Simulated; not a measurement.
# How many bands does the GW gap of FeS2 (Marcasite) need?, part 2 of 2

How do accuracy and time trade against each other in G0W0 on FeS2 (Marcasite)?

G0W0 on PBE, plane waves, PAW. Known limits of the many-body steps: not at the basis limit; no spin polarisation; d states lean on the start; coarse k mesh.

So far. Step 4 (524 empty bands, screening to 200 eV): Against the run with 4×4×4 mesh, 243 empty bands, screening to 120 eV, the gap moves by −0.06 eV. Step 5 (Changing the k mesh: 4×2×4 mesh, 243 empty bands …): Against the run with 4×4×4 mesh, 243 empty bands, screening to 120 eV, the gap moves by +0.003 eV.

In doubt: one-shot GW on d or f shells is unsure (steps 2, 3, 4, 5, 6, 7), so the values of those runs are not to be relied on.

## (6) Changing the frequency model: 4×4×4 mesh, 243 empty bands, screening to 120 eV, plasmon pole

A plasmon pole stands in for the full frequency dependence of the screening; this run shows what that costs in accuracy.

The input, input.yaml:

```yaml
crystal:
  lattice:
    - [4.4446, 0.0, 0.0]
    - [0.0, 5.4246, 0.0]
    - [0.0, 0.0, 3.3864]
  atoms:
    - { symbol: Fe, position: [0.0, 0.0, 0.0] }
    - { symbol: Fe, position: [0.5, 0.5, 0.5] }
    - { symbol: S, position: [0.2004, 0.3787, 0.0] }
    - { symbol: S, position: [0.7996, 0.6213, 0.0] }
    - { symbol: S, position: [0.7004, 0.1213, 0.5] }
    - { symbol: S, position: [0.2996, 0.8787, 0.5] }
kpoints:
  mp_grid: { grid: [4, 4, 4] }
hamiltonian:
  xc: pbe
scf:
  occupations: { method: fixed }
gw:
  n_empty_bands: 243
  ecut_chi: 120
  qp_bands: [v2, c2]
  qp_kpoints: band_edges
  screening: { model: godby_needs }
```

Run with:

```console
dft run input.yaml --threads 3 --pin off --max-ram 92160MiB --backend cuda --events-out ev --progress --plain --runs-dir out --devices 1 --max-vram 13GiB
```

Numbers of over 12 decimals in the logs are rounded to 6 here.

Output:

```text
GPUs: using 1 of 1 available (devices: 1).
[...]
GPU FFT provider: cuFFT
GPU libraries: cuBLAS 13.8.2, cuFFT 12.4.0, cuSOLVER 12.3.4
Crystal: 6 atoms, lattice volume = 81.647 Å³
Basis set: ecut = 420 eV, 1607 PW (Γ)
Bands: 34, of which v1, the nominal top of the filled ones, is band 28 counted from 1 (27 counted from 0)
Symmetry: 8 space group operations
[...]
k-points: 27 of 64
[...]
1    30     14.1635   -21.7924    -4.2370   -26.9086  0.7353    15.0457    15.0428  root
[...]
26    27     12.1639   -36.1849     6.8341   -30.1514  0.7093    12.9600    12.9645  root
    26    28     12.1639   -36.1849     6.8341   -30.1514  0.7093    12.9600    12.9645  root
    26    29     14.1780   -15.4124    -3.6746   -19.5476  0.7684    14.6395    14.6386  root
    26    30     14.1780   -15.4124    -3.6746   -19.5476  0.7684    14.6395    14.6386  root
[key lines of the parts left out:]
SCF converged after 8 iterations
Free energy (F): -12572.389823 eV
Fermi energy:    12.475296 eV
```

The job ended after 45 s (1 × NVIDIA H100 80GB HBM3 (shared by 6 runs) with 3 threads of AMD EPYC 7R13 (Zen 3), shared host; peak memory 1.7 GiB; 75 s of CPU time).

Numbers from this step:

| Quantity | Value |
| --- | --- |
| bands summed | 271 |
| plasmon-pole fit frequency | 30.75 eV |
| RPA ε∞ on this mesh (eigenvalues) | 18.76, 19.77, 20.94 |
| plane waves in the screening matrix | 225 |
| G0W0 gap on the mesh | 0.7481 eV |
| k of the valence top | 0.25, 0, 0.25 |
| k of the conduction bottom | 0, 0, 0 |
| starting gap on the mesh | 0.8874 eV |
| least direct G0W0 gap on the computed points | 1.131 eV |

Against the run with 4×4×4 mesh, 243 empty bands, screening to 120 eV, the gap moves by −0.10 eV.

## (7) Changing the files: 4×4×4 mesh, 243 empty bands, screening to 120 eV, hard PAW files

Other atomic data (hard PAW) test the pseudisation: the cutoff goes from 420 to 844 eV, with the same valence electrons.

input.yaml, as its differences from that of step 6:

```diff
@@ -16,2 +16,3 @@
   xc: pbe
+  pseudopotentials: { kind: paw, source: dft }
 scf:
@@ -23,2 +24,2 @@
   qp_kpoints: band_edges
-  screening: { model: godby_needs }
+  screening: { model: contour_deformation }
```

Output:

```text
GPUs: using 1 of 1 available (devices: 1).
[...]
GPU FFT provider: cuFFT
GPU libraries: cuBLAS 13.8.2, cuFFT 12.4.0, cuSOLVER 12.3.4
Crystal: 6 atoms, lattice volume = 81.647 Å³
Basis set: ecut = 844 eV, 4525 PW (Γ)
Bands: 34, of which v1, the nominal top of the filled ones, is band 28 counted from 1 (27 counted from 0)
Symmetry: 8 space group operations
[...]
k-points: 27 of 64
[...]
1    30     14.3041   -21.7989    -4.4067   -26.9086  0.6791    15.0243    15.0071  root
[...]
26    27     12.3056   -36.1841     6.7019   -30.1456  0.6332    12.9539    12.9691  root
    26    28     12.3056   -36.1841     6.7019   -30.1456  0.6332    12.9539    12.9691  root
    26    29     14.3207   -15.4196    -3.7381   -19.5545  0.7248    14.7211    14.7175  root
    26    30     14.3207   -15.4196    -3.7381   -19.5545  0.7248    14.7211    14.7175  root
[key lines of the parts left out:]
SCF converged after 12 iterations
Free energy (F): -12576.948440 eV
Fermi energy:    12.616888 eV
```

Elapsed: 61 s, on 1 × NVIDIA H100 80GB HBM3 (shared by 6 runs) with 3 threads; peak memory 1.9 GiB.

This step gave:

- bands summed: 271
- RPA ε∞ on this mesh (eigenvalues): 18.77, 19.79, 20.96
- plane waves in the screening matrix: 225
- G0W0 gap on the mesh: 0.8687 eV
- k of the valence top: 0.25, 0, 0.25
- k of the conduction bottom: 0, 0, 0
- starting gap on the mesh: 0.8867 eV
- least direct G0W0 gap on the computed points: 1.231 eV

Against the run with 4×4×4 mesh, 243 empty bands, screening to 120 eV, the gap moves by +0.02 eV.

## (8) Side by side

Times are wall times on 1 × NVIDIA H100 80GB HBM3 (shared by 6 runs) with 3 threads of AMD EPYC 7R13 (Zen 3), shared host. The host was busy with other work, so they are no guide to cost.

| mesh | files | frequency | bands summed | cutoff (eV) | start (eV) | G0W0 (eV) | time | host memory (GiB) |
| --- | --- | --- | --- | --- | --- | --- | --- | --- |
| 4×4×4 | default PAW | contour deformation | 114 | 60 | 0.887 | 1.087 | 12 s | 1.2 |
| 4×4×4 | default PAW | contour deformation | 271 | 120 | 0.887 | 0.848 | 33 s | 1.5 |
| 4×4×4 | default PAW | contour deformation | 552 | 200 | 0.887 | 0.787 | 70 s | 2.7 |
| 4×2×4 | default PAW | contour deformation | 271 | 120 | 0.883 | 0.851 | 18 s | 1.4 |
| 4×4×4 | default PAW | plasmon pole | 271 | 120 | 0.887 | 0.748 | 45 s | 1.7 |
| 4×4×4 | hard PAW | contour deformation | 271 | 120 | 0.887 | 0.869 | 61 s | 1.9 |

The parts of the quasiparticle energy at the two band edges (eV; QP = start + Σx + Σc − Vxc):

| run | edge | start | Σx | Σc | Vxc | Z | QP |
| --- | --- | --- | --- | --- | --- | --- | --- |
| 114 bands | valence top | 12.47 | -33.14 | 5.54 | -28.32 | 0.67 | 13.19 |
| 114 bands | conduction bottom | 13.73 | -11.62 | -3.35 | -15.52 | 0.76 | 14.28 |
| 271 bands | valence top | 12.47 | -33.14 | 5.39 | -28.32 | 0.66 | 13.04 |
| 271 bands | conduction bottom | 13.73 | -11.62 | -3.74 | -15.52 | 0.75 | 13.89 |
| 552 bands | valence top | 12.47 | -33.14 | 5.26 | -28.32 | 0.65 | 12.91 |
| 552 bands | conduction bottom | 13.73 | -11.62 | -3.93 | -15.52 | 0.75 | 13.70 |

 Where G0W0 reorders the edges (114 bands, 271 bands and 552 bands), the two states listed lie further apart at the start than the starting gap.

## (9) Outcome

```yaml
114_bands_60_ev: 1.087 eV
271_bands_120_ev: 0.848 eV
552_bands_200_ev: 0.787 eV
estimated_limit_in_bands_and_cutoff: 0.73 eV
mesh_and_start: 4×4×4, PBE
```

A line in one over the bands through the two highest rungs gives 0.73 eV, −0.06 eV from the top rung; the pair below gives 0.67 eV, in fair agreement. The rungs stand 0.36 eV (114 bands), 0.12 eV (271 bands) and 0.06 eV (552 bands) from it. From 114 to 552 bands the gap moves by −0.30 eV while the time grows 5.7-fold. Σc changes by −0.28 eV at the valence top and −0.58 eV at the conduction bottom, so the conduction edge carries most of the change. On the 4×2×4 mesh in place of 4×4×4 the gap differs by +0.003 eV, of which −0.004 eV is already in the start. The plasmon-pole model gives −0.10 eV against contour deformation, 253 % of the correction, and saved no time in this program. Hard PAW files move the gap by +0.02 eV at equal bands and cutoff, −0.001 eV of it in the start. The cheapest rung within 0.1 eV of this estimate is that with 552 bands (70 s). The 4×4×4 mesh misses a band edge: over a band path and its finer mesh (run apart) the PBE gap is 0.84 eV, so the G0W0 gap over the zone may lie about 0.05 eV below its value on the mesh. The 4×4×4 mesh is coarse for this cell (its supercell is 14 Å along the shortest edge). The RPA ε∞ on it, from the PBE start, is 18.69, 19.69 and 20.84; such meshes misread the long-range screening, most where the gap is narrow. The runs have no spin polarisation. For a closed low-spin shell that is the natural state; where a d or f shell is open it is a constraint, and the gap is then not the crystal's own. With d states at the gap, one-shot GW leans hard on its start.

[Paths, hosts, dates, memory and timing lines, banners, echoed tables and standing remarks are left out of the program output.]

[Logs are printed without paths, hosts, clocks, repeated set-up lines and the standing remarks that a program may print on its own settings, such as how far it seeks lower states.]

[Runs of the session that timed out or met a known fault of the program may be left out.]

[Cells called generated may have been cut or substituted from an entry of the Crystallography Open Database or the Materials Project.]

[Hosts, paths, dates, database ids (printed as entryN), source tags and the programs' standing remarks are cut or masked in the printed files.]
